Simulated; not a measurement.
# Bands by layer and vacuum level of monolayer Gd2CCl2, part 2 of 2

Aim: the bands that angle-resolved photoemission would see on monolayer Gd2CCl2, and the vacuum level.

DFT, PBEsol+U, plane-wave PAW, default files, scalar-relativistic (the session's first sound run).

So far: The starting structure; The crystal that the slab is cut from; Relaxing the atoms; Layer-resolved bands, DOS and potential.

## Step 4: Layer-resolved bands, DOS and potential (continued)

The intensity has structure finer than the step of the table below, so its rows give means over 1 eV, whole bins alone (the curve runs from -23.8 to 1.43 eV). Peaks (eV: height): Cl K-beta -3.8: 99.9; Cl K-beta, E along x -3.5: 94.3; Cl K-beta, E along y -3.5: 94.3; Cl K-beta, E along z -3.9: 134; Cl L2,3 -15.2: 99.3.

Shapes are the site's partial DOS without matrix elements, which overweights lines from ligand s bands. Intensity against emission energy less the core level's binding energy, zero at the Fermi level; means over each step; 7 of 9 lines; values in % of the unpolarised maximum:

```csv
emission energy less the core level's binding energy (eV),Cl K-beta,"Cl K-beta, E along x","Cl K-beta, E along y","Cl K-beta, E along z","Cl L2,3",C K,"C K, E along x"
-23,0.157,0.145,0.145,0.182,0.271,0.149,0.159
-22,0.341,0.310,0.310,0.403,0.770,0.804,0.858
-21,0.363,0.348,0.348,0.394,0.763,0.623,0.636
-20,0.446,0.399,0.399,0.540,1.67,0.942,1.01
-19,0.453,0.459,0.459,0.441,1.64,0.879,0.893
-18,0.236,0.241,0.241,0.227,1.41,0.149,0.151
-17,0.195,0.195,0.195,0.196,3.28,0.0587,0.0596
-16,0.213,0.211,0.211,0.218,22.1,0.0444,0.0417
-15,0.250,0.246,0.246,0.257,66.2,0.0517,0.0452
-14,0.273,0.272,0.272,0.276,8.01,0.0270,0.0267
-13,0.327,0.327,0.327,0.328,2.07,0.0243,0.0244
-12,0.410,0.410,0.410,0.410,0.952,0.0252,0.0254
-11,0.534,0.534,0.534,0.533,0.551,0.0282,0.0284
-10,0.730,0.730,0.730,0.730,0.364,0.0339,0.0342
-9,1.09,1.08,1.08,1.10,0.288,0.0467,0.0488
-8,1.87,1.85,1.85,1.90,0.483,0.110,0.132
-7,3.60,3.62,3.62,3.57,0.377,0.339,0.358
-6,7.26,7.59,7.59,6.59,0.202,0.192,0.192
-5,32.4,35.5,35.5,26.3,0.270,1.01,0.869
-4,88.2,78.4,78.4,108,1.58,3.10,2.83
-3,52.3,59.4,59.4,38.3,0.298,1.23,1.37
-2,11.2,11.8,11.8,9.91,0.0911,5.06,6.39
-1,8.75,7.50,7.50,11.2,0.414,69.6,66.6
0,3.65,3.65,3.65,3.65,0.169,31.8,32.8
```

Window up to -0.2 eV. Shell moments, by row:

```csv
element,shell,occupied states an atom,centre of occupied part (eV),rms width of occupied part (eV),centre up to the window's top (eV),rms width up to the window's top (eV)
Cl,3s,1.834,-15.07,2.068,-15.07,2.068
Cl,3p,5.345,-3.868,1.648,-3.868,1.647
Gd,6s,0.4246,-7.637,5.818,-7.637,5.818
Gd,5p,5.732,-20.48,1.117,-20.48,1.117
Gd,6p*,0.2925,-6.646,5.8,-6.652,5.799
Gd,5d,1.978,-3.938,4.662,-3.946,4.663
Gd,4f,7.037,-6.725,0.5487,-6.725,0.5478
C,2s,1.321,-7.932,2.605,-7.932,2.605
C,2p,3.382,-1.555,3.568,-1.561,3.574
```

Recipe: projected DOS times atomic cross section and asymmetry factor (unpolarised light, 45° from the beam), occupied states only, Fermi edge at 300 K, a Lorentzian width of 0.1 eV growing by 0.03 eV per eV of binding energy, and a resolution of 0.6 eV. Each atom is damped by exp[−depth/(λ cos θ)], θ = 0° from the normal, λ from the universal curve. Curves are cut 10 eV under the photon energy, above any shell that the free atom's threshold puts out of reach, or at the lower edge of the window: 11.2 eV at 21.2 eV, 23.8 eV at 40.8 eV, 23.8 eV at 1486.7 eV, 23.8 eV at 5414.7 eV and 23.8 eV at 9251.7 eV. A star in tables and legends marks shells that hold the states left over by the projection (0.2 % of the filled ones), a stand-in for orbitals that the files don't project on. Matrix elements of the solid and inelastic losses aren't modelled, nor non-dipole terms, which matter above 3 keV.

How the area divides among the shells (%):

```csv
shell,21.2 eV,40.8 eV,1486.7 eV,5414.7 eV,9251.7 eV
Cl 3s,0.0,3.0,5.6,8.3,7.9
Cl 3p,51.7,7.8,5.7,2.9,1.7
Gd 5p,0.0,45.9,28.0,70.8,81.1
Gd 5d,28.1,11.5,4.2,4.4,3.1
Gd 4f,2.4,18.3,55.7,12.6,5.0
C 2s,1.2,2.6,0.5,0.4,0.3
C 2p,16.4,10.8,0.1,0.0,0.0
```

Regions along c: top from 11.9 to 17.8 Å, middle from 9.4 to 11.9 Å. The top region's edge passes close to a layer, so the weights are only a guide.

States with weight above 0.08 nearest the zero at K of the zone, within the window kept, -8.0 to -0.2 eV (levels that the program groups as degenerate share a row):

```csv
E (eV),"weight, total","weight, top","weight, middle",spin
-4.33,1.00,0.49,0.03,down
-4.32,1.00,0.48,0.04,down
-4.15,2.00,0.96,0.09,up
-4.09,2.00,0.96,0.09,down
-3.75,2.00,0.95,0.09,up
-3.70,2.00,0.96,0.07,down
-1.23,2.00,0.20,1.59,up
-0.94,2.00,0.19,1.63,down
-0.54,1.00,0.16,0.68,up
-0.41,1.00,0.14,0.71,down
```

States with weight above 0.08 nearest the zero at Γ of the zone, within the window kept, -8.0 to -0.2 eV (levels that the program groups as degenerate share a row):

```csv
E (eV),"weight, total","weight, top","weight, middle",spin
-3.92,1.00,0.47,0.07,down
-3.75,1.00,0.45,0.10,up
-3.21,2.00,0.90,0.20,up
-3.19,2.00,0.94,0.12,down
-3.09,2.00,0.98,0.03,down
-3.03,2.00,0.96,0.07,up
-1.29,1.00,0.21,0.58,down
-1.21,1.00,0.25,0.50,up
-0.38,2.00,0.20,1.60,down
-0.21,2.00,0.30,1.39,up
```

The largest force component on a free atom is 0.091 eV/Å. The relaxation held a dispersion term that this run leaves out, so the two needn't agree; the term doesn't enter the levels. At the Fermi level the DOS is 0.08 states/eV a cell, a small value.

## Step 5: With spin–orbit coupling

This step: DFT, PBEsol+U, plane-wave PAW, default files, with spin-orbit coupling.

Spin–orbit coupling splits and shifts levels of heavy atoms, so the bands are solved again with spinors.

input.yaml reads:

```yaml
crystal:
  lattice:
    - [3.6948951391, 0.0, 0.0]
    - [-1.8474475696, 3.1998730548, 0.0]
    - [0.0, 0.0, 21.32448798]
  atoms:
    - { symbol: Cl, position: [0.3333333333, 0.6666666667, 0.6458466268] }
    - { symbol: Gd, position: [0.6666666667, 0.3333333333, 0.5639716612], spin: 7.0, spin_axis: [0, 0, 1] }
    - { symbol: C, position: [0.0, 0.0, 0.5] }
    - { symbol: Gd, position: [0.3333333333, 0.6666666667, 0.4360283388], spin: 7.0, spin_axis: [0, 0, 1] }
    - { symbol: Cl, position: [0.6666666667, 0.3333333333, 0.3541533732] }
magnetization:
  noncollinear: true
  spin_orbit: true
kpoints:
  mp_grid: { grid: [12, 12, 1] }
  band_path:
    path:
      - [0.3333333333333, 0.3333333333333, 0.0]
      - [0.0, 0.0, 0.0]
      - [0.5, 0.0, 0.0]
      - [0.3333333333333, 0.3333333333333, 0.0]
    npoints: 20
scf:
  occupations: { method: fermi_dirac, width: 0.02 }
  n_extra_bands: 16
hamiltonian:
  xc: pbesol
  pseudopotentials: { kind: paw_fr }
  hubbard: [{ species: Gd, l: f, u_eff: 6 }]
output:
  forces: true
  write_potential: true
  volumetric_format: []
  fatbands: true
```

Run with:

```
$ dft run input.yaml --threads 4 --pin off --max-ram 12288MiB --backend cpu --events-out ev --progress --plain --runs-dir out
```

It took 1.9 min on 4 threads of Intel Xeon Platinum 8488C (Sapphire Rapids), shared host; peak memory 3.1 GiB.

Numbers from this step:

```
free energy                                                         : -20851.2144 eV
Fermi energy                                                        : 0.8400 eV
magnetization                                                       : 13.90 μB
absolute magnetization                                              : 14.35 μB
symmetry operations                                                 : 6
gap on the k-mesh                                                   : 0.3380 eV
gap on the path                                                     : 0.338 eV
least direct gap on the path                                        : 0.338 eV
valence top on path                                                 : 0 eV
ionisation potential, upper face                                    : 5.716 eV
upper vacuum level less the lowest empty level (Kohn–Sham affinity) : 5.378 eV
ionisation potential, lower face                                    : 5.716 eV
```

The electronic bands at the labelled points (eV, zero at the valence-band maximum; v1 is the highest filled band, c1 the lowest empty one):

```csv
point,v4,v3,v2,v1,c1,c2,c3,c4
K,-0.87,-0.73,-0.36,-0.24,2.98,3.33,3.39,3.45
halfway,-0.73,-0.69,-0.43,-0.32,1.88,2.19,2.34,2.76
Γ,-0.23,-0.21,-0.05,-0.05,2.46,2.54,2.68,3.19
halfway,-0.78,-0.68,-0.18,-0.14,1.20,1.72,3.36,3.51
M,-0.39,-0.25,-0.01,0.00,0.34,0.91,3.70,3.85
halfway,-0.69,-0.49,-0.36,-0.20,1.46,1.79,4.01,4.04
K,-0.87,-0.73,-0.36,-0.24,2.98,3.33,3.39,3.45
```

On this path the gap is direct, 0.34 eV, with the valence top at M and the conduction bottom at M.

## Step 6: With r²SCAN

This step: DFT, r2SCAN+U, plane-wave PAW, default files, scalar-relativistic.

The run is repeated with r²SCAN on the same cell, to see how much the levels hang on the functional.

input.yaml reads:

```yaml
crystal:
  lattice:
    - [3.6948951391, 0.0, 0.0]
    - [-1.8474475696, 3.1998730548, 0.0]
    - [0.0, 0.0, 21.32448798]
  atoms:
    - { symbol: Cl, position: [0.3333333333, 0.6666666667, 0.6458466268] }
    - { symbol: Gd, position: [0.6666666667, 0.3333333333, 0.5639716612], spin: 7.0 }
    - { symbol: C, position: [0.0, 0.0, 0.5] }
    - { symbol: Gd, position: [0.3333333333, 0.6666666667, 0.4360283388], spin: 7.0 }
    - { symbol: Cl, position: [0.6666666667, 0.3333333333, 0.3541533732] }
magnetization:
  spin_polarized: true
kpoints:
  mp_grid: { grid: [12, 12, 1] }
scf:
  occupations: { method: fermi_dirac, width: 0.02 }
  n_extra_bands: 8
hamiltonian:
  xc: r2scan
  pseudopotentials: { kind: paw }
  hubbard: [{ species: Gd, l: f, u_eff: 6 }]
output:
  forces: true
  write_potential: true
  volumetric_format: []
  eigenstates:
    kpoints:
      - [0.33333333, 0.33333333, 0.0]
      - [0.31666667, 0.31666667, 0.0]
      - [0.3, 0.3, 0.0]
      - [0.28333333, 0.28333333, 0.0]
      - [0.26666667, 0.26666667, 0.0]
      - [0.25, 0.25, 0.0]
      # [... 40 more points ...]
      - [0.36666667, 0.26666667, 0.0]
      - [0.35, 0.3, 0.0]
    e_range: [-8.0, 6.0]
    unfold:
      supercell_matrix: [[1, 0, 0], [0, 1, 0], [0, 0, 1]]
      layers:
        axis: 3
        edges: [0.166576, 0.442376, 0.442476, 0.557524, 0.557624, 0.833424]
```

The job ended after 25 s (4 threads; peak memory 1.7 GiB; 92 s of CPU time).

This step gave:

```
free energy            : -21119.3587 eV
Fermi energy           : 0.8606 eV
gap by band count      : 0.6306 eV
magnetization          : 14.00 μB
absolute magnetization : 14.58 μB
site moments           : -0.02897, 6.975, -0.2141, 6.975, -0.02897 μB
symmetry operations    : 12
```

A(k,E), total, spin up over k along the path and E. Zero: Fermi level.

Values in eV⁻¹, 12 rows by 16 columns, each cell a mean:
```
 0.0  0.0  0.0  0.0  0.0  0.0  0.0  0.0  0.0  0.0  0.0  0.0  0.0  0.0  0.0  0.0
 0.1  0.0  0.0  0.0  0.0  0.0  0.0  0.0  0.0  0.0  0.0  0.0  0.0  0.0  0.0  0.1
 0.8  0.6  0.1  0.1  0.1  0.2  0.4  0.3  0.1  0.0  0.0  0.0  0.0  0.0  0.1  0.7
 0.1  0.3  0.7  0.8  0.8  0.6  0.3  0.5  0.8  0.4  0.1  0.1  0.1  0.1  0.7  0.2
 0.1  0.1  0.1  0.1  0.1  0.2  0.2  0.2  0.2  0.5  0.8  0.8  0.8  0.8  0.2  0.1
 0.9  1.1  1.2  1.2  1.4  1.6  1.6  1.6  1.5  1.3  1.4  1.6  1.7  1.5  1.2  0.9
 1.6  1.5  1.3  1.3  1.1  0.9  0.9  0.9  1.0  1.3  1.2  1.0  0.9  1.0  1.3  1.6
 0.2  0.2  0.2  0.3  0.4  0.5  0.6  0.6  0.4  0.3  0.3  0.3  0.3  0.3  0.2  0.2
 2.1  2.7  2.8  3.0  3.3  3.4  3.5  3.5  3.4  3.1  2.7  2.8  2.9  2.9  2.7  2.1
 2.9  2.3  2.2  2.0  1.6  1.3  1.1  1.2  1.5  1.8  2.3  2.1  2.0  2.0  2.3  2.9
 0.7  0.7  0.7  0.6  0.6  0.6  0.6  0.6  0.6  0.6  0.6  0.7  0.8  0.8  0.7  0.7
10.3 10.3 10.3 10.3 10.3 10.3 10.3 10.3 10.3 10.3 10.3 10.3 10.3 10.3 10.3 10.3
```
Columns: k along the path (Å⁻¹) from 0 to 2.68; rows upwards: E (eV) from -7.7 to 5.7.

Peaks of A(k,E) at the labelled points: for each region the eleven nearest the zero at most, each over 6 % of that point's highest, and the highest may be left out; weight and spread sum the levels within three half widths or 0.3 eV, so near peaks share levels. Peaks of the spectral function, the first 40 of 76 rows:

```csv
point,weight on,E (eV),A (1/eV),weight near the peak,rms spread of levels (eV)
K,total,-7.32,27.08,14,0.065
K,total,-4.7,11.46,8,0.129
K,total,-4.5,11.66,12,0.253
K,total,-4.14,10.11,8,0.185
K,total,-1.34,5.23,4,0.169
K,total,-1.02,5.561,5,0.254
K,total,-0.64,4.317,4,0.21
K,total,3,2.517,1,0
K,total,3.78,5.285,3,0.096
K,total,5.38,7.323,8,0.234
K,top,-7.32,9.431,4.847,0.062
K,top,-4.7,5.497,3.852,0.129
K,top,-4.5,5.597,5.777,0.253
K,top,-4.14,4.845,3.852,0.185
K,top,-0.64,0.626,0.47,0.202
K,top,3,0.83,0.337,0
K,top,3.76,1.289,0.775,0.101
K,top,5.38,2.691,2.803,0.238
K,middle,-7.32,8.143,4.267,0.071
K,middle,-1.34,4.16,3.276,0.169
K,middle,-1.02,4.467,3.953,0.246
K,middle,-0.64,3.06,3.056,0.21
K,middle,3,0.855,0.325,0
K,middle,3.78,2.722,1.447,0.084
Γ,total,-7.34,26.01,14,0.06
Γ,total,-4.88,4.058,2,0.069
Γ,total,-4.22,4.485,2,0.073
Γ,total,-3.52,14.45,8,0.07
Γ,total,-1.38,4.449,2,0.029
Γ,total,-0.48,6.276,4,0.096
Γ,total,-0.38,6.252,4,0.096
Γ,total,3.44,6.05,3,0.05
Γ,total,4.08,2.84,1,0
Γ,top,-7.34,9.008,4.863,0.06
Γ,top,-4.88,1.779,0.877,0.069
Γ,top,-4.22,2.071,0.932,0.073
Γ,top,-3.52,6.858,3.81,0.07
Γ,top,-1.38,0.958,0.426,0.028
Γ,top,-0.36,0.833,0.476,0.093
Γ,top,3.44,1.736,0.862,0.052
```

The planar mean, electrostatic potential oscillates, so the rows of the table below give means over windows of 2 Å about each position, cut where the curve ends. Its maxima inside the range that stand out by 2 % of the span (Å: eV): 8.3: -3.08, 10.3: -3.89, 11.1: -3.89, 13.1: -3.08. Its minima: 7.6: -5.74, 9.3: -11.3, 10.7: -4.96, 12.0: -11.3, 13.7: -5.74.

From the Fermi level. Table of planar mean, electrostatic potential by z; means over each step:

```csv
z (Å),"planar mean, electrostatic potential (eV)"
1.00,5.58
3.00,5.58
5.00,5.56
7.00,-0.236
9.00,-7.54
11.00,-5.88
13.00,-6.35
15.00,3.39
17.00,5.58
19.00,5.58
21.00,5.58
```

Levels are drawn here with a half width of 0.15 eV, so heights of A(k,E) don't compare between steps with other widths.

Side by side:

```csv
quantity,this run,base run,difference
"work function, upper face (eV)",5.581,5.5604,0.0206
"work function, lower face (eV)",5.581,5.5604,0.0206
```

The cell carries a net spin moment of 14.00 μB and an absolute one of 14.58 μB.

## Step 7: Constant-energy maps

This step: DFT, PBEsol+U, plane-wave PAW, default files, scalar-relativistic.

Analysers record intensity over the zone at fixed energy, so the same weights are taken on a square grid of wave vectors.

input.yaml, the sections that differ from step 6:

```yaml
hamiltonian:
  xc: pbesol
  pseudopotentials: { kind: paw }
  hubbard: [{ species: Gd, l: f, u_eff: 6 }]
output:
  forces: true
  write_potential: true
  volumetric_format: []
  eigenstates:
    kpoints:
      - [0.2972673, -0.257218, 0.0]
      - [0.3851089, -0.3011388, 0.0]
      - [0.4729505, -0.3450596, 0.0]
      - [-0.4392079, -0.3889804, 0.0]
      - [-0.3513663, -0.4329012, 0.0]
      - [-0.2635248, -0.476822, 0.0]
      # [... 74 more points ...]
      - [-0.0878416, 0.0439208, 0.0]
      - [0.0, 0.0, 0.0]
    e_range: [-3.0, 1.5]
    unfold:
      supercell_matrix: [[1, 0, 0], [0, 1, 0], [0, 0, 1]]
      layers:
        axis: 3
        edges: [0.166576, 0.442376, 0.442476, 0.557524, 0.557624, 0.833424]
# crystal, magnetization, kpoints, scf: as in step 6
```

Wall time 17 s (4 threads); peak memory 1.5 GiB; 62 s of CPU time.

Numbers from this step:

```yaml
free_energy: -20831.3353 eV
fermi_energy: 0.8200 eV
gap_by_band_count: 0.3749 eV
absolute_magnetization: 14.46 μB
site_moments: -0.02286, 6.937, -0.1682, 6.937, -0.02286 μB
```

A(k, E = -0.30 eV), top over kx and ky. Zero: Fermi level; centre [0, 0, 0]; axes [1, 0, 0], [0, 1, 0].

Ten even steps from '0' (0.202 eV⁻¹) to '9' (0.720 eV⁻¹):
```
32232113531123223
00012226862221000
10022226862222001
43332103530123334
45962002420026954
15975101310157951
13454333433345431
12211346864311221
22100148984100122
12211346864311221
13454333433345431
15975101310157951
45962002420026954
43332103530123334
10022226862222001
00012226862221000
32232113531123223
```
Columns: kx (Å⁻¹) from -1.20 to 1.20; rows upwards: ky (Å⁻¹) from -1.20 to 1.20.

A(k, E = -0.80 eV), top over kx and ky. Zero: Fermi level; centre [0, 0, 0]; axes [1, 0, 0], [0, 1, 0].

Values in eV⁻¹, 12 rows by 16 columns, each cell a mean:
```
0.669 0.655 0.527 0.449 0.451 0.519 0.502 0.390 0.390 0.502 0.519 0.451 0.449 0.527 0.655 0.669
0.701 0.769 0.610 0.447 0.416 0.442 0.404 0.291 0.291 0.404 0.442 0.416 0.447 0.610 0.769 0.701
0.650 0.566 0.444 0.433 0.487 0.594 0.590 0.486 0.486 0.590 0.594 0.487 0.433 0.444 0.566 0.650
0.620 0.376 0.268 0.336 0.548 0.733 0.734 0.663 0.663 0.734 0.733 0.548 0.336 0.268 0.376 0.620
0.571 0.426 0.354 0.422 0.592 0.667 0.656 0.589 0.589 0.656 0.667 0.592 0.422 0.354 0.426 0.571
0.433 0.429 0.533 0.698 0.715 0.642 0.486 0.305 0.305 0.486 0.642 0.715 0.698 0.533 0.429 0.433
0.433 0.429 0.533 0.698 0.715 0.642 0.486 0.305 0.305 0.486 0.642 0.715 0.698 0.533 0.429 0.433
0.571 0.426 0.354 0.422 0.592 0.667 0.656 0.589 0.589 0.656 0.667 0.592 0.422 0.354 0.426 0.571
0.620 0.376 0.268 0.336 0.548 0.733 0.734 0.663 0.663 0.734 0.733 0.548 0.336 0.268 0.376 0.620
0.650 0.566 0.444 0.433 0.487 0.594 0.590 0.486 0.486 0.590 0.594 0.487 0.433 0.444 0.566 0.650
0.701 0.769 0.610 0.447 0.416 0.442 0.404 0.291 0.291 0.404 0.442 0.416 0.447 0.610 0.769 0.701
0.669 0.655 0.527 0.449 0.451 0.519 0.502 0.390 0.390 0.502 0.519 0.451 0.449 0.527 0.655 0.669
```
Columns: kx (Å⁻¹) from -1.20 to 1.20; rows upwards: ky (Å⁻¹) from -1.20 to 1.20.

Levels are drawn here with a half width of 0.2 eV, so heights of A(k,E) don't compare between steps with other widths.

In the map at -0.30 eV the intensity peaks 1.00 Å⁻¹ from the map's centre (the map runs past the first zone), and 96 % of the points pass 30 % of that peak; the grid step of 0.15 Å⁻¹ is coarse against sharp contours.

## Step 8: Spin texture

This step: DFT, PBEsol+U, plane-wave PAW, default files, with spin-orbit coupling.

With spinors each state has a spin direction, which spin-resolved photoemission measures; a small grid round the zone centre shows its winding.

input.yaml reads:

```yaml
crystal:
  lattice:
    - [3.6948951391, 0.0, 0.0]
    - [-1.8474475696, 3.1998730548, 0.0]
    - [0.0, 0.0, 21.32448798]
  atoms:
    - { symbol: Cl, position: [0.3333333333, 0.6666666667, 0.6458466268] }
    - { symbol: Gd, position: [0.6666666667, 0.3333333333, 0.5639716612], spin: 7.0, spin_axis: [0, 0, 1] }
    - { symbol: C, position: [0.0, 0.0, 0.5] }
    - { symbol: Gd, position: [0.3333333333, 0.6666666667, 0.4360283388], spin: 7.0, spin_axis: [0, 0, 1] }
    - { symbol: Cl, position: [0.6666666667, 0.3333333333, 0.3541533732] }
magnetization:
  noncollinear: true
  spin_orbit: true
kpoints:
  mp_grid: { grid: [12, 12, 1] }
  band_path:
    path:
      - [-0.2352243, -0.0860981, 0.0]
      - [-0.1764182, -0.1155011, 0.0]
      - [-0.1176122, -0.1449042, 0.0]
      - [-0.0588061, -0.1743072, 0.0]
      - [0.0, -0.2037102, 0.0]
      - [0.0588061, -0.2331133, 0.0]
      # [... 73 more points ...]
      - [0.1764182, 0.1155011, 0.0]
      - [0.2352243, 0.0860981, 0.0]
    npoints: 1
scf:
  occupations: { method: fermi_dirac, width: 0.02 }
  n_extra_bands: 16
hamiltonian:
  xc: pbesol
  pseudopotentials: { kind: paw_fr }
  hubbard: [{ species: Gd, l: f, u_eff: 6 }]
output:
  forces: true
  write_potential: true
  volumetric_format: []
  fatbands: true
```

The job ended after 2.5 min (4 threads; peak memory 3.8 GiB).

This step gave:

- free energy: -20851.2144 eV
- Fermi energy: 0.8400 eV
- magnetization: 13.90 μB
- absolute magnetization: 14.35 μB
- symmetry operations: 6

Band 54 along the map's middle row and column:

```csv
kx (1/Å),ky (1/Å),E (eV),<σx>,<σy>,<σz>
0.00,-0.40,-0.14,0.00,0.04,0.99
0.00,-0.30,-0.13,0.00,0.04,0.99
0.00,-0.20,-0.10,0.00,0.03,0.99
0.00,-0.10,-0.06,0.00,0.03,1.00
-0.40,0.00,-0.27,0.00,-0.02,0.98
-0.30,0.00,-0.18,0.00,-0.03,0.99
-0.20,0.00,-0.11,0.00,-0.03,0.99
-0.10,0.00,-0.06,0.00,-0.02,1.00
0.00,0.00,-0.05,0.00,0.00,1.00
0.10,0.00,-0.06,0.00,-0.02,1.00
0.20,0.00,-0.11,0.00,-0.03,0.99
0.30,0.00,-0.18,0.00,-0.03,0.99
0.40,0.00,-0.27,0.00,-0.02,0.98
0.00,0.10,-0.06,0.00,0.03,1.00
0.00,0.20,-0.10,0.00,0.03,0.99
0.00,0.30,-0.13,0.00,0.04,0.99
0.00,0.40,-0.14,0.00,0.04,0.99
```

Over the map, band 54 has a mean tangential spin of +0.00, a mean radial spin of +0.00 and a mean |σz| of 0.99, mostly out of the plane. Bands are counted by energy, so a crossing mixes characters, and in degenerate pairs only the sum is defined.

## Step 9: Summary of results

```json
{"work function": "5.56 eV"}
```

What this shows: The Fermi level of monolayer Gd2CCl2 lies 5.56 eV below the vacuum. At 21.2 eV the valence spectrum has its highest listed peaks within 10.8 eV at 0.7 eV (mixed, C 2p leading) and 3.8 eV (Cl 3p). At 1486.7 eV the valence spectrum has its highest listed peak within 13 eV at 6.8 eV (Gd 4f). The shell named is the one with most of the intensity, cross sections included, not always the one with most states there. The state is magnetic, reached from one typed start. Band theory can't give the multiplets or the screened and unscreened peaks that open f shells show in photoemission, so the f part is a rough guide. Small or evenly spaced maxima in the DOS and spectra can be ripples of the k-mesh.

[Logs are printed without paths, hosts, clocks, repeated set-up lines and the standing remarks that a program may print on its own settings, such as how far it seeks lower states.]

[Hosts, paths, dates, database ids (printed as entryN), source tags and the programs' standing remarks are cut or masked in the printed files.]

[Maps of the electrostatic potential energy from the program leave out the sawtooth potential of an applied field or a dipole correction, so their vacuum need not be flat; work functions include it.]
